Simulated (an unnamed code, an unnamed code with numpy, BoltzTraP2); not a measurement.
# Strain and the band edges of YbI2, part 2 of 2

What does a small strain do to the gap and valleys of YbI2? The cell was relaxed beforehand at this level; its volume lies 13.3 % under that of the starting entry.

unnamed code; DFT PBEsol, scalar-relativistic, plane waves, PAW.

So far. Step 5 (Strained cell: uniform, -0.5 %): The pressure is 0.17 GPa.

## 8. Strained cell: along z, +0.5 %

A stretch along z gives the potentials and stresses for that axis.

The cell differs from the one that the last finished run ended in (a 4.335 → 4.356 Å, c 7.108 → 7.144 Å; other edges change by under 0.2 %).

The input, input.yaml:

```yaml
crystal:
  lattice:
    - [4.3564702381, 0.0, 0.0]
    - [-2.178235119, 3.772813897, 0.0]
    - [0.0, 0.0, 7.1436939928]
  atoms:
    - { symbol: Yb, position: [0.0, 0.0, 0.0] }
    - { symbol: I, position: [0.3333333333, 0.6666666667, 0.7490959468] }
    - { symbol: I, position: [0.6666666667, 0.3333333333, 0.2509040532] }
kpoints:
  mp_grid: { grid: [6, 6, 4] }
hamiltonian:
  xc: pbesol
scf:
  occupations: { method: gaussian, width: 0.01 }
  n_extra_bands: 7
output:
  forces: true
  stress: true
  eigenvalues: true
  eigenstates:
    kpoints:
      - [0.5, 0.5, 0.0]
      - [0.0, 0.5, 0.0]
      - [0.5, 0.0, 0.0]
      - [0.0, 0.0, 0.0]
      - [0.0, 0.0, 0.0]
  write_potential: true
  volumetric_format: npy
relax:
  adjacent_minimum: "off"
  f_tol: 0.002
  max_steps: 30
```

Launch:

```console
> dft run input.yaml --threads 2 --pin off --max-ram 5120MiB --backend cpu --events-out ev --progress --plain --runs-dir out
```

Numbers of over 12 decimals in the logs are rounded to 6 here.

What it wrote:

```text
[...]
Crystal: 3 atoms, lattice volume = 117.415 Å³
Basis set: ecut = 420 eV, 2297 PW (Γ), exchange–correlation on 60×60×96 points (8 copies of the dense FFT grid, shifted against one another)
Bands: 36, of which v1, the nominal top of the filled ones, is band 29 counted from 1 (28 counted from 0)
Symmetry: 12 space group operations
[...]
k-point 23: bands = [... 25 lower, 8.3041, 8.3237, 8.3237, 8.3302, 10.8068, 10.8068, 11.0657, 12.6304, ... 3 higher]
--- Relaxed structure (3 steps of the walk, 3 accepted, 0 SCFs on fresh bases) ---
  F+E_penalty+E_count = -28545.58827419 eV   max|allowed force component| = 1.011e-4 eV/Å
  atoms:
    - { symbol: Yb, position: [0, 0, 0] }
    - { symbol: I, position: [0.333333, 0.666667, 0.750166] }
    - { symbol: I, position: [0.666667, 0.333333, 0.249834] }
[key lines of the parts left out:]
SCF converged after 6 iterations
Free energy (F): -28545.588274 eV
Fermi energy:    8.753540 eV
P = ⅓ Tr σ = -0.0141 GPa (-0.141 kbar)
```

Elapsed: 5.4 s, on 2 threads of Intel Xeon 6975P-C (Granite Rapids), shared host; peak memory 0.49 GiB; 10 s of CPU time.

From the run's Fermi level; bands 1 to 29 are filled. Levels at the listed points:

| k1 | k2 | k3 | band 27 (eV) | band 28 (eV) | band 29 (eV) | band 30 (eV) | band 31 (eV) | band 32 (eV) |
| --- | --- | --- | --- | --- | --- | --- | --- | --- |
| 0.5 | 0.5 | 0 | -0.4304 | -0.4128 | -0.3799 | 0.3363 | 2.377 | 2.872 |
| 0 | 0.5 | 0 | -0.4304 | -0.4128 | -0.3799 | 0.3363 | 2.377 | 2.872 |
| 0.5 | 0 | 0 | -0.4304 | -0.4128 | -0.3799 | 0.3363 | 2.377 | 2.872 |
| 0 | 0 | 0 | -0.344 | -0.3362 | -0.3362 | 0.9458 | 1.71 | 1.792 |
| 0 | 0 | 0 | -0.344 | -0.3362 | -0.3362 | 0.9458 | 1.71 | 1.792 |

## 9. Strained cell: along z, -0.5 %

The same strain reversed: the difference of the two runs gives the linear term.

The cell differs from the one that the last finished run ended in (c 7.144 → 7.073 Å).

Changes to input.yaml since step 8:

```diff
@@ -4,3 +4,3 @@
     - [-2.178235119, 3.772813897, 0.0]
-    - [0.0, 0.0, 7.1436939928]
+    - [0.0, 0.0, 7.0726124605]
   atoms:
```

What it wrote:

```text
[...]
Crystal: 3 atoms, lattice volume = 116.247 Å³
Basis set: ecut = 420 eV, 2297 PW (Γ), exchange–correlation on 60×60×96 points (8 copies of the dense FFT grid, shifted against one another)
Bands: 36, of which v1, the nominal top of the filled ones, is band 29 counted from 1 (28 counted from 0)
Symmetry: 12 space group operations
[...]
k-point 23: bands = [... 25 lower, 8.4248, 8.4448, 8.4448, 8.4514, 10.9283, 10.9283, 11.1978, 12.7755, ... 3 higher]
--- Relaxed structure (3 steps of the walk, 3 accepted, 0 SCFs on fresh bases) ---
  F+E_penalty+E_count = -28545.58829215 eV   max|allowed force component| = 1.215e-4 eV/Å
  atoms:
    - { symbol: Yb, position: [0, 0, 1.6351557840567922e-19] }
    - { symbol: I, position: [0.333333, 0.666667, 0.747959] }
    - { symbol: I, position: [0.666667, 0.333333, 0.252041] }
[key lines of the parts left out:]
SCF converged after 6 iterations
Free energy (F): -28545.588292 eV
Fermi energy:    8.869152 eV
P = ⅓ Tr σ = 0.0372 GPa (0.372 kbar)
```

The job ended after 5.2 s (2 threads; peak memory 0.48 GiB).

From the run's Fermi level; bands 1 to 29 are filled. Levels at the listed points:

| k1 | k2 | k3 | band 27 (eV) | band 28 (eV) | band 29 (eV) | band 30 (eV) | band 31 (eV) | band 32 (eV) |
| --- | --- | --- | --- | --- | --- | --- | --- | --- |
| 0.5 | 0.5 | 0 | -0.4247 | -0.4072 | -0.3747 | 0.3301 | 2.399 | 2.892 |
| 0 | 0.5 | 0 | -0.4247 | -0.4072 | -0.3747 | 0.3301 | 2.399 | 2.892 |
| 0.5 | 0 | 0 | -0.4247 | -0.4072 | -0.3747 | 0.3301 | 2.399 | 2.892 |
| 0 | 0 | 0 | -0.3372 | -0.33 | -0.33 | 0.9567 | 1.731 | 1.8 |
| 0 | 0 | 0 | -0.3372 | -0.33 | -0.33 | 0.9567 | 1.731 | 1.8 |

## 10. Deformation potentials

Levels of different cells share no zero. Differences between bands need none; single edges are taken against the potential at the nuclei and a deep semicore band.

This step: DFT PBEsol, scalar-relativistic, plane waves, PAW (unnamed code with numpy post-processing).

This step gave:

* modulus for uniform scaling (Voigt): 10.5 GPa
* conduction volume potential: 2.125 eV, from the deepest semicore band
* valence volume potential: 0.399 eV, from the deepest semicore band
* longitudinal constants: 30.2, 30.2, 9.4 GPa, along x, y and z of the run's Cartesian frame, ions relaxed
* bulk modulus: 7.5 GPa
* volume deformation potential of the gap: 1.725 eV, dE_gap/dlnV

Central differences at +-0.005; hydro per unit volume strain; mean over a degenerate set; potential at the nuclei: smooth potential under a Gaussian of 0.2 Å, mean over atoms; neither reference gives absolute potentials; axial rows are left out, since a level close to the edge can cross it under strain. Deformation, by row:

| strain | band | point | kx (Å⁻¹) | ky (Å⁻¹) | kz (Å⁻¹) | dE/d(strain), from the electrostatic potential at the nuclei (eV) | the same from the deepest semicore band (eV) | lowest branch less the mean (eV) | highest branch less the mean (eV) |
| --- | --- | --- | --- | --- | --- | --- | --- | --- | --- |
| hydro | conduction | M | -0.721 | 0.416 | 0 | 1.303 | 2.125 | - | - |
| hydro | conduction | Γ | 0 | 0 | 0 | -3.005 | -2.183 | - | - |
| hydro | valence | Γ | 0 | 0 | 0 | -0.422 | 0.399 | 0 | 0 |

One per cent more volume, by uniform scaling, moves the gap of 0.67 eV by +17 meV.

## 11. Summary of results

```
modulus for uniform scaling (Voigt)     : 10.5 GPa
conduction volume potential             : 2.125 eV, from the deepest semicore band
valence volume potential                : 0.399 eV, from the deepest semicore band
longitudinal constants                  : 30.2, 30.2, 9.4 GPa, along x, y and z of the run's Cartesian frame, ions relaxed
bulk modulus                            : 7.5 GPa
volume deformation potential of the gap : 1.725 eV, dE_gap/dlnV
```

**Reading.** The gap changes by 1.73 eV per unit of uniform volume strain; no pressure coefficient is given, since the simple scheme used here fails for monoclinic and triclinic cells, for very soft cells and where levels near the edge can cross. Uniform shrinking of the cell narrows the gap. Differences between bands need no reference. Shifts of a single edge depend on the reference, and neither one used here is absolute. Spin–orbit coupling is left out, which can shift and split bands of the heavier elements. The run has no spin, although the cell holds d or f elements that can carry moments. If the crystal is layered, the relaxed spacing and all that follows from it lack the dispersion forces that bind the layers.

[Launcher and loader lines and one remark on files are left out of these logs.]

[Logs are printed without paths, hosts, clocks, repeated set-up lines and the standing remarks that a program may print on its own settings, such as how far it seeks lower states.]

[Hosts, paths, dates, database ids (printed as entryN), source tags and the programs' standing remarks are cut or masked in the printed files.]
